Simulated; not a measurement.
# TiO2 (I4/m): G0W0 under other settings

A base run on TiO2 (I4/m), then changed inputs.

Main program and level: unnamed code; G0W0 on LDA, plane waves, PAW; PAW set soft_1.

## 1. The starting structure

It takes space group I4/m (No. 87, tetragonal). Conventional cell: a = 8.702 Å, b = 8.702 Å, c = 3.775 Å, α = 90.00°, β = 90.00°, γ = 90.00°. Ti has 6 O at 1.80 to 2.26 Å nearest. O has 4 Ti at 1.95 to 2.26 Å nearest. Nearest to O lie 2 Ti at 1.80 to 1.81 Å. Farther neighbours and most contacts between anions are not listed.

The cell and positions are those that the Materials Project relaxed with its own functionals (PBE, PBE+U or r2SCAN), kept fixed. This is not the form that TiO2 usually takes at ambient conditions.

## 2. The base run: 4×4×4 mesh, 364 empty bands, screening to 108 eV, PAW set soft_1 files

G0W0 replaces the xc potential by the self-energy, built once from these orbitals. Only a window of levels is corrected, while the sums run over the empty bands that the input names. This step takes PAW set soft_1 files.

Input file input.yaml:

```yaml
crystal:
  lattice:
    - [-4.3507577183, 4.3507577183, 1.8875555959]
    - [4.3507577183, -4.3507577183, 1.8875555959]
    - [4.3507577183, 4.3507577183, -1.8875555959]
  atoms:
    - { symbol: Ti, position: [0.2922817, 0.00285525, 0.29513695] }
    - { symbol: Ti, position: [0.00285525, 0.7077183, 0.71057354] }
    - { symbol: Ti, position: [0.99714475, 0.2922817, 0.28942646] }
    - { symbol: Ti, position: [0.7077183, 0.99714475, 0.70486305] }
    - { symbol: O, position: [0.49886382, 0.15078472, 0.64964854] }
    - { symbol: O, position: [0.16166201, 0.8403974, 0.00205942] }
    - { symbol: O, position: [0.15078471, 0.50113618, 0.65192089] }
    - { symbol: O, position: [0.15960259, 0.16166201, 0.32126461] }
    - { symbol: O, position: [0.8403974, 0.83833799, 0.67873539] }
    - { symbol: O, position: [0.84921528, 0.49886382, 0.34807911] }
    - { symbol: O, position: [0.83833799, 0.15960259, 0.99794058] }
    - { symbol: O, position: [0.50113618, 0.84921529, 0.35035146] }
kpoints:
  mp_grid: { grid: [4, 4, 4] }
hamiltonian:
  xc: lda
  pseudopotentials: { kind: paw, paw: { folder: soft_1 }, xc_functional: pbe }
scf:
  occupations: { method: fixed }
gw:
  n_empty_bands: 364
  ecut_chi: 108
  qp_bands: [v4, c4]
  qp_kpoints: band_edges
  screening: { model: contour_deformation }
```

Started as:

```sh
$ dft run input.yaml --threads 3 --pin off --max-ram 92160MiB --backend cuda --events-out ev --progress --plain --runs-dir out --devices 1 --max-vram 13GiB
```

Numbers of over 12 decimals in the logs are rounded to 6 here.

What it wrote:

```text
GPUs: using 1 of 1 available (devices: 1).
Engine: dft, x86_64-unknown-linux-gnu
Pseudopotentials: kind: paw
Pseudopotential: Ti, paw, valence charge 12, recommended cutoff 420 eV (normal), soft_1/Ti.paw
Pseudopotential: O, paw, valence charge 6, recommended cutoff 420 eV (normal), soft_1/O.paw
Functional definition: SPW92
  exchange = slater_x
  correlation = pw_c
device memory: the entry about to start is reckoned to put 4.1 GiB on a device that reports 45.8 GiB free (of which the cap on the GPU budget leaves the run 13.0 GiB)
GPU FFT provider: cuFFT
GPU libraries: cuBLAS 13.8.2, cuFFT 12.4.0, cuSOLVER 12.3.4
Crystal: 12 atoms, lattice volume = 142.919 Å³
Basis set: ecut = 420 eV, 2795 PW (Γ)
Bands: 60, of which v1, the nominal top of the filled ones, is band 48 counted from 1 (47 counted from 0)
Symmetry: 8 space group operations
Space group: I4/m (ITA 87), of the structure as read, at distance tolerance 5.2e-5 Å
k-points: 14 of 64
Non-local potential: Ti, projectors of the file, l = 0: 3, l = 1: 2, l = 2: 3, l = 3: 1
Non-local potential: O, projectors of the file, l = 0: 2, l = 1: 2, l = 2: 1
PAW form: soft (Blöchl's): semilocal exchange-correlation on the pseudo side does not see the compensation charge
PAW frozen core: Ti, regenerated for the run's functional, and the local potential with it (the file was generated under x = pbe(κ = 0.804, μ = 0.219515), c = pbe(β = 0.066725))
PAW frozen core: O, regenerated for the run's functional, and the local potential with it (the file was generated under x = pbe(κ = 0.804, μ = 0.219515), c = pbe(β = 0.066725))
PAW one-centre angular grid: Ti, 590 points (default); XC on 64 Gauss nodes
PAW one-centre angular grid: O, 110 points (default); XC on 64 Gauss nodes
Initial density: superposition of atomic densities (chi_scale 0.1, normalization cell, long waves kept (reshape's long-wave potential 0.09 eV rms))
Initial wavefunctions: pseudopotential atomic-orbital guess
GPU buffer pool allocated for 91125 grid points (all kernels)
GPU transforms: local potential and band sums: pruned to the plane-wave sphere, on 45×45×45
Functional: x = slater, c = lda
SCF iter   1: F=—  HF=-14261.271789 eV  |F-HF|=—  |Δ(HF+E_count)|=         —  Δρ=5.03e-2  dr2=4.39e0  ethr=3.10e-3  ⟨swp⟩=3.2  Hψ=2533  notcnv=0  defer=114
preconditioner: auto → Resta (q_TF=auto, 2.553 Å⁻¹)  ε∞=7.6  [insulator: Δε(μ)=1.144 eV  Ē_g=9.644 eV  n_scr=44 (ndim 8)  ℏωp=24.8 eV  f_vac=0.049  ε∞_Penn≈7.6]
SCF iter   2: F=—  HF=-14260.657959 eV  |F-HF|=—  |Δ(HF+E_count)|=   6.14e-1  Δρ=2.97e-2  dr2=1.47e0  ethr=3.10e-3  ⟨swp⟩=2.7  Hψ=1386  notcnv=0  defer=117
SCF iter   3: F=—  HF=-14260.408634 eV  |F-HF|=—  |Δ(HF+E_count)|=   2.49e-1  Δρ=2.33e-2  dr2=9.65e-1  ethr=1.53e-3  ⟨swp⟩=2.0  Hψ=1222  notcnv=0  defer=100
[...]
NSCF: frozen V_eff on 14 k-points
G₀W₀ screening: q 1/14
[... further progress lines ...]
device memory: the entry about to start is reckoned to put 1.2 GiB on a device that reports 38.1 GiB free (of which the cap on the GPU budget leaves the run 13.0 GiB)
NSCF: frozen V_eff on 1 k-points
SCF converged after 11 iterations
Free energy (F): -14260.244539 eV
Harris-Foulkes:  -14260.244539 eV  (|F-HF|=8.04e-10)
Internal energy: -14260.244539 eV  (E = F + TS)
E sigma→0 (E₀):  -14260.244539 eV
Fermi energy:    6.372895 eV
--- Per-component energies (eV) ---
  E_band       = -994.290620
  E_kinetic    = 2450.273808
  E_local      = -8204.967564  (includes V_loc(G=0)·N_el)
  E_nonlocal   = 681.154867
  E_hartree    = 3211.110383
  E_xc         = -1022.884416
  E_vxc        = -1303.201200  (∫ρ·V_xc dr)
  E_paw        = -5179.714391  (= ΣΔE_a)
  E_vpaw       = -1039.773439  (= ΣTr[D̂ρ^β])
  E_aug_tail   = 0.006017  (compensation charges beyond the density's cutoff)
  E_ewald      = -6197.302418
  E_core_change = 2.079174  (= ΣΔE_core)
  E_smearing   = -0.000000  (= −TS)
  E_closure    = -0.000000  (closes the sum)
  Σ components = -14260.244539   (vs F -14260.244539, Δ=0.00e0)
--- Band table (eV; the first three rows and the last of 14) ---
  k-point 0: bands = [... 44 lower, 5.4350, 5.4350, 5.4396, 5.6661, 7.8988, 9.3432, 9.3432, 9.4066, ... 8 higher]
  k-point 1: bands = [... 44 lower, 5.2082, 5.3909, 5.4611, 5.7369, 8.1397, 9.1749, 9.1974, 9.4540, ... 8 higher]
  k-point 2: bands = [... 44 lower, 5.1951, 5.4128, 5.4469, 5.6951, 8.5795, 8.8380, 9.0492, 9.6062, ... 8 higher]
  k-point 13: bands = [... 44 lower, 5.1375, 5.2127, 5.2127, 6.3729, 9.1695, 9.1695, 9.2207, 9.4164, ... 8 higher]
--- G₀W₀: contour deformation, 7 samples at zero and on the imaginary axis and 1 off it, 64 q-points, 364 empty bands' worth ---
  eigenvalues of the whole cell's RPA ε∞ on this k-mesh (on a slab, of 1 + 4πα/V) = 6.1571, 6.1571, 6.2429; static W/v taken at q = 0 is 0.161214
  gw.qp_kpoints: band_edges: 14 of 14 stored k-points solved, in 1 pass; an edge of the gap read off the rows below is read off those points alone
    ik  band        ε_KS         Σx   Σc(E_QP)       V_xc       Z   E_QP_lin       E_QP  E_QP is
     0    45      5.4350   -25.7513     4.6232   -21.0295  0.7182     5.3363     5.3365  root
     0    46      5.4350   -25.7513     4.6232   -21.0295  0.7182     5.3363     5.3365  root
     0    47      5.4396   -25.6655     4.5750   -20.9715  0.7230     5.3203     5.3206  root
     0    48      5.6661   -25.1664     4.6534   -20.3567  0.7099     5.5092     5.5097  root
     0    49      7.8988   -12.6245    -6.2812   -20.5081  0.7430     9.5496     9.5011  root
     0    50      9.3432   -14.1253    -6.5913   -22.3172  0.7174    11.0086    10.9438  root
     0    51      9.3432   -14.1253    -6.5913   -22.3172  0.7174    11.0086    10.9438  root
     0    52      9.4066   -14.1387    -7.0595   -22.8960  0.7139    11.1810    11.1045  root
[...]
13    49      9.1695   -13.2723    -7.1320   -22.0760  0.7176    10.9143    10.8412  root
    13    50      9.1695   -13.2723    -7.1320   -22.0760  0.7176    10.9143    10.8412  root
    13    51      9.2207   -13.7300    -6.3375   -21.6540  0.7259    10.8662    10.8072  root
    13    52      9.4164   -13.6432    -7.5770   -22.9470  0.7081    11.2301    11.1433  root
```

It took 45 s on 1 × NVIDIA H100 80GB HBM3 (shared by 6 runs) with 3 threads of AMD EPYC 7R13 (Zen 3), shared host; peak memory 1.7 GiB; 69 s of CPU time.

The column dr2 measures how far the density is from self-consistency, as an energy; F and HF (Harris–Foulkes) agree once it is small.

This step gave:

```
bands summed                                 : 412
RPA ε∞ on this mesh (eigenvalues)            : 6.157, 6.157, 6.243
plane waves in the screening matrix          : 371
q-points in the mesh                         : 64
G0W0 gap on the mesh                         : 3.214 eV
k of the valence top                         : -0.5, -0.5, -0.5
k of the conduction bottom                   : 0, 0, 0
starting gap on the mesh                     : 1.526 eV
Z at the valence top                         : 0.7162
Z at the conduction bottom                   : 0.7430
least direct G0W0 gap on the computed points : 3.991 eV
```

The gap on the mesh goes from 1.53 eV to 3.21 eV, a correction of +1.69 eV. Between the two edge states, bare exchange in place of the xc potential would open the gap by 12.44 eV, and correlation takes back 10.75 eV.

## 3. Variant: accuracy level

input.yaml: that of step 2 with these lines changed.

```diff
@@ -26,4 +26,4 @@
 gw:
-  n_empty_bands: 364
-  ecut_chi: 108
+  n_empty_bands: 324
+  ecut_chi: 100
   qp_bands: [v4, c4]
@@ -31 +31,2 @@
   screening: { model: contour_deformation }
+accuracy: high
```

What it wrote:

```text
GPUs: using 1 of 1 available (devices: 1).
[...]
GPU FFT provider: cuFFT
GPU libraries: cuBLAS 13.8.2, cuFFT 12.4.0, cuSOLVER 12.3.4
Crystal: 12 atoms, lattice volume = 142.919 Å³
Basis set: ecut = 420 eV, 2795 PW (Γ)
Bands: 60, of which v1, the nominal top of the filled ones, is band 48 counted from 1 (47 counted from 0)
[... 1 set-up line as in the run before ...]
[...]
k-points: 14 of 64
[...]
GPU buffer pool allocated for 125000 grid points (all kernels)
[...]
SCF iter   1: F=—  HF=-14261.271787 eV  |F-HF|=—  |Δ(HF+E_count)|=         —  Δρ=5.03e-2  dr2=4.39e0  ethr=3.10e-3  ⟨swp⟩=3.2  Hψ=2533  notcnv=0  defer=114
[...]
SCF iter  11: F=-14260.244538 eV  HF=-14260.244538 eV  |F-HF|=8.09e-10  |Δ(HF+E_count)|=   3.36e-8  Δρ=3.49e-6  dr2=1.62e-8  ethr=1.04e-10  ⟨swp⟩=9.7  Hψ=2664  notcnv=0
SCF 1 converged in 11 iterations: F = -14260.244538 eV  dr2 = 1.62e-8
[...]
NSCF: frozen V_eff on 14 k-points
[...]
G₀W₀ screening: q 1/14
[... further progress lines ...]
[...]
SCF converged after 11 iterations
Free energy (F): -14260.244538 eV
[...]
Internal energy: -14260.244538 eV  (E = F + TS)
E sigma→0 (E₀):  -14260.244538 eV
Fermi energy:    6.372895 eV
[...]
--- Band table (eV; the first three rows and the last of 14) ---
  k-point 0: bands = [... 44 lower, 5.4350, 5.4350, 5.4396, 5.6661, 7.8988, 9.3432, 9.3432, 9.4066, ... 8 higher]
  k-point 1: bands = [... 44 lower, 5.2082, 5.3909, 5.4611, 5.7369, 8.1397, 9.1749, 9.1974, 9.4540, ... 8 higher]
  k-point 2: bands = [... 44 lower, 5.1951, 5.4128, 5.4469, 5.6951, 8.5795, 8.8380, 9.0492, 9.6062, ... 8 higher]
  k-point 13: bands = [... 44 lower, 5.1375, 5.2127, 5.2127, 6.3729, 9.1695, 9.1695, 9.2207, 9.4164, ... 8 higher]
[...]
0    45      5.4350   -25.7513     4.6590   -21.0295  0.7190     5.3722     5.3723  root
     0    46      5.4350   -25.7513     4.6590   -21.0295  0.7190     5.3722     5.3723  root
     0    47      5.4396   -25.6655     4.6102   -20.9715  0.7238     5.3557     5.3559  root
     0    48      5.6661   -25.1664     4.6841   -20.3567  0.7107     5.5401     5.5404  root
     0    49      7.8988   -12.6245    -6.2407   -20.5081  0.7435     9.5927     9.5417  root
     0    50      9.3432   -14.1253    -6.5489   -22.3172  0.7179    11.0561    10.9862  root
     0    51      9.3432   -14.1253    -6.5489   -22.3172  0.7179    11.0561    10.9862  root
     0    52      9.4066   -14.1387    -7.0207   -22.8960  0.7147    11.2251    11.1432  root
[...]
13    49      9.1695   -13.2723    -7.0904   -22.0760  0.7181    10.9609    10.8828  root
    13    50      9.1695   -13.2723    -7.0904   -22.0760  0.7181    10.9609    10.8828  root
    13    51      9.2207   -13.7300    -6.2999   -21.6540  0.7263    10.9078    10.8447  root
    13    52      9.4164   -13.6432    -7.5351   -22.9470  0.7092    11.2803    11.1851  root
```

Run time: 67 s. Hardware: 1 × NVIDIA H100 80GB HBM3 (shared by 6 runs) with 3 threads; peak memory 1.6 GiB.

The G0W0 gap on the mesh is 3.221 eV.

Against the base:

| setting | base | variant |
| --- | --- | --- |
| empty bands | 364 | 324 |
| screening cutoff (eV) | 108 | 100 |
| accuracy | - | high |

| quantity | variant | base |
| --- | --- | --- |
| starting gap on the mesh | 1.526 | 1.526 |
| G0W0 gap on the mesh | 3.221 | 3.214 |
| least direct G0W0 gap on the computed points | 4.001 | 3.991 |
| Z at the valence top | 0.717 | 0.716 |
| Z at the conduction bottom | 0.744 | 0.743 |

## 4. Summary of results

- base: 3.21 eV, 45 s
- accuracy level: 3.22 eV, 67 s

What this shows: Accuracy level: the gap moves by +0.01 eV. The variant differs from the base in empty bands, screening cutoff and accuracy together, so the change can't be laid to one of them. All runs here use a coarse mesh and modest cutoffs; they test settings and are not final values.

[Paths, hosts, dates, memory and timing lines, banners, echoed tables and standing remarks are left out of the program output.]

[Logs are printed without paths, hosts, clocks, repeated set-up lines and the standing remarks that a program may print on its own settings, such as how far it seeks lower states.]

[Runs of the session that timed out or met a known fault of the program may be left out.]

[Cells called generated may have been cut or substituted from an entry of the Crystallography Open Database or the Materials Project.]

[Hosts, paths, dates, database ids (printed as entryN), source tags and the programs' standing remarks are cut or masked in the printed files.]
